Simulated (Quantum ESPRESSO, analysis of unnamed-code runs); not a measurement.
# V_Cl in LiCl (Fm-3m): configuration coordinates (+1/0) (Quantum ESPRESSO)

How strongly does a change of charge (+1/0) at V_Cl couple to the lattice of LiCl (Fm-3m)? Model: a cell of 32 host atoms with 1 Cl taken out.

Main program and level: Quantum ESPRESSO 7.5; Quantum ESPRESSO plane-wave DFT, PBE, GBRV 1.5 PBE potentials; two charge states of a defect supercell and the line between their minima.

This is a report of a sequence of runs, with most program output left out.

## Step 1: Set-up

The cell holds 31 atoms: 16 Li and 15 Cl. Cell: a = 8.917 Å, b = 8.917 Å, c = 8.917 Å, α = 109.5°, β = 109.5°, γ = 109.5°. It derives from LiCl. Nearest the centre at fractional (0.500, 0.500, 0.500): Li12 at 2.56 Å, Li15 at 2.58 Å, Li16 at 2.58 Å, Li6 at 2.58 Å, Li10 at 2.58 Å, Li7 at 2.59 Å, Cl27 at 3.62 Å, Cl24 at 3.63 Å. The cell carries charge +1.

The host's cell was relaxed beforehand at this level; the supercell's shortest repeat is 8.9 Å, and it is sampled at the zone centre.

## Step 2: Relaxation at charge +1

Each charge is relaxed from slightly displaced atoms, without symmetry and at a held total moment; a net charge is offset by a uniform background.

File pw.in:

```
&CONTROL
  calculation = 'relax'
  prefix = 'pwscf'
  outdir = './tmp'
  pseudo_dir = './pseudo'
  tprnfor = .true.
  disk_io = 'low'
  nstep = 90
  forc_conv_thr = 0.00047
  etot_conv_thr = 0.0001
/
&SYSTEM
  ibrav = 0
  nat = 31
  ntyp = 2
  ecutwfc = 45
  ecutrho = 360
  nbnd = 84
  occupations = 'smearing'
  smearing = 'fd'
  degauss = 0.00073499
  tot_charge = 1
  nosym = .true.
/
&ELECTRONS
  conv_thr = 3d-08
  electron_maxstep = 100
  mixing_beta = 0.5
/
&IONS
  ion_dynamics = 'bfgs'
/
ATOMIC_SPECIES
Li     6.9400 li_pbe_v1.4.uspp.F.UPF
Cl    35.4500 cl_pbe_v1.4.uspp.F.UPF
CELL_PARAMETERS angstrom
  -5.1480326619    5.1480326619    5.1480326619
   5.1480326619   -5.1480326619    5.1480326619
   5.1480326619    5.1480326619   -5.1480326619
ATOMIC_POSITIONS crystal
Li     0.0000358501   -0.0003975903    0.0004370247
Li    -0.0021070923    0.2472578286    0.7480401310
Li     0.0012354361    0.4993705417    0.5020401369
Li     0.0012335718    0.7496159874    0.2498096853
Li     0.2486018156    0.0001109585    0.7487980062
Li     0.2473749725    0.2503462790    0.4990546223
Li     0.2454381514    0.4945470075    0.2453514857
Li     0.2485486949    0.7500526996   -0.0021889978
[... 19 atom lines left out ...]
Cl     0.7503377290   -0.0006183685    0.7500712535
Cl     0.7483601669    0.2496957978    0.4980895352
Cl     0.7526503566    0.5003052243    0.2510526544
Cl     0.7504785976    0.7494696812    0.0009385684
K_POINTS gamma
```

Run with:

```bash
> OMP_NUM_THREADS=1 mpirun -n 4 pw.x -in pw.in > pw.out
```

It took 3.2 min on 4 MPI ranks of Arm Neoverse V1, shared host; peak memory 1 GiB.

Step by step:

| step | energy less that of the first step (eV) |
| --- | --- |
| 0 | 0.0000 |
| 1 | -0.1146 |
| 2 | -0.2270 |
| 3 | -0.3704 |
| 4 | -0.5341 |
| 5 | -0.6733 |
| 6 | -0.7013 |
| 7 | -0.7042 |
| 8 | -0.7079 |
| 9 | -0.7137 |
| 10 | -0.7203 |
| 11 | -0.7247 |
| 12 | -0.7248 |
| 13 | -0.7249 |
| 14 | -0.7249 |
| 15 | -0.7249 |
| 16 | -0.7250 |

The atoms that moved most (Å):

| atom | dx | dy | dz | length |
| --- | --- | --- | --- | --- |
| Li12 | 0.241 | -0.007 | 0.007 | 0.242 |
| Li15 | 0.009 | 0.235 | -0.019 | 0.236 |
| Li10 | -0.233 | 0.004 | -0.002 | 0.233 |
| Li16 | 0.012 | -0.010 | 0.230 | 0.231 |
| Li6 | -0.010 | 0.017 | -0.229 | 0.230 |
| Li7 | 0.014 | -0.213 | 0.020 | 0.215 |
| Cl23 | -0.057 | -0.013 | 0.056 | 0.081 |
| Cl22 | 0.052 | 0.055 | -0.001 | 0.076 |

The relaxed structure:

```
CELL_PARAMETERS angstrom
-5.14803 5.14803 5.14803
5.14803 -5.14803 5.14803
5.14803 5.14803 -5.14803
ATOMIC_POSITIONS crystal
Li 0.99960 0.99907 0.00003
Li 0.99833 0.24800 0.74891
Li 0.00017 0.49909 0.50053
Li 0.00048 0.74912 0.24968
Li 0.25018 0.99973 0.74964
Li 0.22674 0.22711 0.49972
Li 0.22666 0.49788 0.22602
Li 0.25000 0.74997 0.99977
Li 0.49839 0.99771 0.49970
Li 0.50025 0.22655 0.22684
Li 0.49955 0.49861 0.99946
Li 0.50038 0.77177 0.77315
Li 0.74921 0.99832 0.24995
Li 0.74977 0.24950 0.99948
Li 0.77312 0.49921 0.77204
Li 0.77284 0.77147 0.49924
Cl 0.00017 0.99914 0.49981
Cl 0.00869 0.25335 0.25416
Cl 0.99978 0.49912 0.99974
Cl 0.99173 0.74524 0.74587
Cl 0.25426 0.00736 0.25399
Cl 0.25420 0.25302 0.00790
Cl 0.25390 0.49934 0.74618
Cl 0.25424 0.74462 0.49999
Cl 0.50028 0.99940 0.99977
Cl 0.49985 0.25359 0.74531
Cl 0.49991 0.74464 0.25419
Cl 0.74595 0.99096 0.74576
Cl 0.74576 0.25316 0.49965
Cl 0.74608 0.49913 0.25402
Cl 0.74571 0.74497 0.99161
```

Levels next to the filling edge at the end (bands from 1, the run's own zero):

| spin | band | energy (eV) | filled by count |
| --- | --- | --- | --- |
| both | 72 | 1.107 | yes |
| both | 73 | 1.107 | yes |
| both | 74 | 1.202 | yes |
| both | 75 | 1.203 | yes |
| both | 76 | 1.204 | yes |
| both | 77 | 6.595 | no |
| both | 78 | 8.294 | no |
| both | 79 | 9.157 | no |
| both | 80 | 9.157 | no |
| both | 81 | 9.183 | no |

First to last step the energy falls by 0.725 eV; the largest move, 0.24 Å, is that of Li12.

## Step 3: Relaxation at charge 0

The state with one electron more starts from the ideal cell with other random displacements.

File pw.in:

```
&CONTROL
  calculation = 'relax'
  prefix = 'pwscf'
  outdir = './tmp'
  pseudo_dir = './pseudo'
  tprnfor = .true.
  disk_io = 'low'
  nstep = 90
  forc_conv_thr = 0.00047
  etot_conv_thr = 0.0001
/
&SYSTEM
  ibrav = 0
  nat = 31
  ntyp = 2
  ecutwfc = 45
  ecutrho = 360
  nbnd = 85
  occupations = 'smearing'
  smearing = 'fd'
  degauss = 0.00073499
  nspin = 2
  starting_magnetization(1) = 0.1667
  starting_magnetization(2) = 0.0714
  tot_magnetization = 1
  nosym = .true.
/
&ELECTRONS
  conv_thr = 3d-08
  electron_maxstep = 100
  mixing_beta = 0.3
/
&IONS
  ion_dynamics = 'bfgs'
/
ATOMIC_SPECIES
Li     6.9400 li_pbe_v1.4.uspp.F.UPF
Cl    35.4500 cl_pbe_v1.4.uspp.F.UPF
CELL_PARAMETERS angstrom
  -5.1480326619    5.1480326619    5.1480326619
   5.1480326619   -5.1480326619    5.1480326619
   5.1480326619    5.1480326619   -5.1480326619
ATOMIC_POSITIONS crystal
Li     0.0008420442    0.0023827190    0.0015249420
Li    -0.0019544224    0.2456598507    0.7486244068
[... 3 atom lines left out ...]
Li     0.2507233821    0.2507663950    0.4994429866
Li     0.2483787149    0.5006420797    0.2492515080
[... 2 atom lines left out ...]
Li     0.4989661514    0.2499573089    0.2492690579
[... 1 atom line left out ...]
Li     0.4986895655    0.7443551298    0.7481323567
[... 2 atom lines left out ...]
Li     0.7495050714    0.5017013163    0.7520045069
Li     0.7501798276    0.7513675901    0.4983464276
[... 14 atom lines left out ...]
Cl     0.7498117406    0.7495925928   -0.0006604143
K_POINTS gamma
```

Wall time 4.7 min (4 MPI ranks); peak memory 1.2 GiB; 19 min of CPU time.

The steps of the relaxation:

| step | energy less that of the first step (eV) |
| --- | --- |
| 0 | 0.0000 |
| 1 | -0.0041 |
| 2 | -0.0082 |
| 3 | -0.0135 |
| 4 | -0.0196 |
| 5 | -0.0250 |
| 6 | -0.0261 |
| 7 | -0.0262 |
| 8 | -0.0264 |
| 9 | -0.0267 |
| 10 | -0.0271 |
| 11 | -0.0275 |
| 12 | -0.0280 |

The atoms that moved most (Å):

| atom | dx | dy | dz | length |
| --- | --- | --- | --- | --- |
| Cl24 | -0.037 | 0.031 | 0.004 | 0.049 |
| Cl22 | 0.027 | 0.019 | -0.023 | 0.040 |
| Cl26 | -0.007 | -0.020 | 0.031 | 0.037 |
| Cl28 | -0.003 | 0.013 | -0.033 | 0.036 |
| Li12 | 0.027 | -0.010 | 0.018 | 0.034 |
| Cl29 | 0.016 | -0.023 | 0.002 | 0.028 |
| Cl30 | 0.017 | 0.002 | -0.022 | 0.028 |
| Li4 | -0.002 | -0.025 | 0.009 | 0.026 |

Final coordinates:

```
CELL_PARAMETERS angstrom
-5.14803 5.14803 5.14803
5.14803 -5.14803 5.14803
5.14803 5.14803 -5.14803
ATOMIC_POSITIONS crystal
Li 0.00012 0.00019 0.99972
Li 0.99911 0.24808 0.74883
Li 0.99864 0.49830 0.49854
Li 0.00058 0.74974 0.25094
Li 0.24999 0.99932 0.74956
Li 0.24887 0.24884 0.49858
Li 0.24847 0.50049 0.24774
Li 0.24921 0.75028 0.99864
Li 0.50039 0.99924 0.49900
Li 0.49940 0.24848 0.24791
Li 0.49937 0.49943 0.99799
Li 0.49954 0.74879 0.74982
Li 0.74909 0.00037 0.24882
Li 0.74934 0.25024 0.99836
Li 0.75158 0.50106 0.75154
Li 0.75096 0.75131 0.49855
Cl 0.99975 0.99968 0.49892
Cl 0.00212 0.25119 0.24996
Cl 0.99965 0.50002 0.99910
Cl 0.99692 0.74850 0.74782
Cl 0.25114 0.00275 0.25054
Cl 0.25085 0.25079 0.00125
Cl 0.25057 0.49910 0.74718
Cl 0.25100 0.74850 0.49934
Cl 0.49943 0.99955 0.99885
Cl 0.50010 0.25125 0.74750
Cl 0.49918 0.74834 0.24981
Cl 0.74821 0.99680 0.74757
Cl 0.74833 0.25096 0.49894
Cl 0.74818 0.49976 0.25042
Cl 0.74821 0.74845 0.99675
```

Levels next to the filling edge at the end (bands from 1, the run's own zero):

| spin | band | energy (eV) | filled by count |
| --- | --- | --- | --- |
| up | 73 | 0.935 | yes |
| up | 74 | 1.147 | yes |
| up | 75 | 1.148 | yes |
| up | 76 | 1.149 | yes |
| up | 77 | 5.354 | yes |
| up | 78 | 7.861 | no |
| up | 79 | 8.509 | no |
| up | 80 | 8.517 | no |
| up | 81 | 8.519 | no |
| up | 82 | 9.043 | no |
| down | 72 | 0.948 | yes |
| down | 73 | 0.948 | yes |
| down | 74 | 1.154 | yes |
| down | 75 | 1.154 | yes |
| down | 76 | 1.155 | yes |
| down | 77 | 6.363 | no |
| down | 78 | 8.008 | no |
| down | 79 | 8.880 | no |
| down | 80 | 8.886 | no |
| down | 81 | 8.887 | no |

From the first step to the last the energy fell by 0.028 eV, and the largest move was 0.049 Å (Cl24).

## Step 4: Single points along the line

The straight line between the two minima reduces the change of structure to one coordinate; points past both ends test how harmonic the wells are.

R(λ) = R₀ + λ (R₁ − R₀), centre of mass held: λ = 0 is the minimum of charge 0, λ = 1 that of charge +1. One of the runs, charge +1 at λ = 0:

File pw.in:

```
&CONTROL
  calculation = 'scf'
  prefix = 'pwscf'
  outdir = './tmp'
  pseudo_dir = './pseudo'
  tprnfor = .true.
  disk_io = 'low'
/
&SYSTEM
  ibrav = 0
  nat = 31
  ntyp = 2
  ecutwfc = 45
  ecutrho = 360
  nbnd = 84
  occupations = 'smearing'
  smearing = 'fd'
  degauss = 0.00073499
  tot_charge = 1
  nosym = .true.
/
&ELECTRONS
  conv_thr = 3d-08
  electron_maxstep = 100
  mixing_beta = 0.5
  startingpot = 'file'
  startingwfc = 'file'
/
ATOMIC_SPECIES
Li     6.9400 li_pbe_v1.4.uspp.F.UPF
Cl    35.4500 cl_pbe_v1.4.uspp.F.UPF
CELL_PARAMETERS angstrom
  -5.1480326619    5.1480326619    5.1480326619
   5.1480326619   -5.1480326619    5.1480326619
   5.1480326619    5.1480326619   -5.1480326619
ATOMIC_POSITIONS crystal
Li     0.0001230345    0.0001906799   -0.0002781491
Li    -0.0008927566    0.2480773772    0.7488287308
[... 3 atom lines left out ...]
Li     0.2488720983    0.2488439718    0.4985783635
Li     0.2484682137    0.5004892377    0.2477363917
[... 2 atom lines left out ...]
Li     0.4993955915    0.2484773729    0.2479086247
[... 1 atom line left out ...]
Li     0.4995357856    0.7487860943    0.7498235080
[... 2 atom lines left out ...]
Li     0.7515780693    0.5010555187    0.7515412149
Li     0.7509587072    0.7513145734    0.4985540324
[... 14 atom lines left out ...]
Cl     0.7482124753    0.7484454999   -0.0032501750
K_POINTS gamma
```

The job ended after 15 s (4 MPI ranks; peak memory 0.8 GiB; 60 s of CPU time).

Energies over each state's relaxed minimum (eV):

| λ | Q (amu½ Å) | charge +1 | charge 0 |
| --- | --- | --- | --- |
| -0.4 | -0.674 | 1.1348 | 0.0593 |
| 0 | 0.000 | 0.5922 | 0.0000 |
| 0.5 | 0.843 | 0.1538 | 0.0939 |
| 1 | 1.686 | 0.0000 | 0.3783 |
| 1.4 | 2.360 | 0.1124 | 0.7634 |

The 8 points took 3.3 min together.

## Step 5: Configuration-coordinate diagram

Each curve is fitted by a parabola E = ½ Ω² Q² through its minimum; S = relaxation energy / ħΩ.

ΔQ = 1.686 amu½ Å, ΔR = 0.568 Å, modal mass 8.8 amu.

| state | ħΩ (meV) | relaxation energy (eV) | S | largest miss (meV) |
| --- | --- | --- | --- | --- |
| charge +1 | 41.4 | 0.592 | 14.30 | 19.2 |
| charge 0 | 33.7 | 0.378 | 11.21 | 8.6 |

## Step 6: What came out

```yaml
delta_q: 1.69 amu½ Å
relaxation_energy_of_charge_plus_1: 0.59 eV
relaxation_energy_of_charge_0: 0.38 eV
huang_rhys_factor_of_charge_0: 11.2
```

In words: The change of charge moves the atoms by ΔQ = 1.69 amu½ Å, and the cell's lattice takes up 0.59 eV (charge +1) and 0.38 eV (charge 0). From the minimum of charge 0 to that of charge +1 the largest moves are 0.22 to 0.24 Å, by 6 Li atoms, 2.6 Å from the defect's centre. These are differences at fixed charge from uncorrected cell energies; ions beyond the cell can't answer, so in an ionic host they are too small. No level is placed here, since that needs the host's edges and a correction. The runs told in this session's steps took 11 min of wall time together, on 4 MPI ranks. Limits: one start from small random displacements, which can miss a deeper distorted minimum; one cell of 31 atoms at the zone centre, images 8.9 Å apart; that one point can miss the host's band edges, so a level near an edge may be bound by the sampling alone; PBE makes the gap too small and tends to spread out bound carriers.

[Logs are printed without paths, hosts, clocks, repeated set-up lines and the standing remarks that a program may print on its own settings, such as how far it seeks lower states.]

[Hosts, paths, dates, database ids (printed as entryN), source tags and the programs' standing remarks are cut or masked in the printed files.]
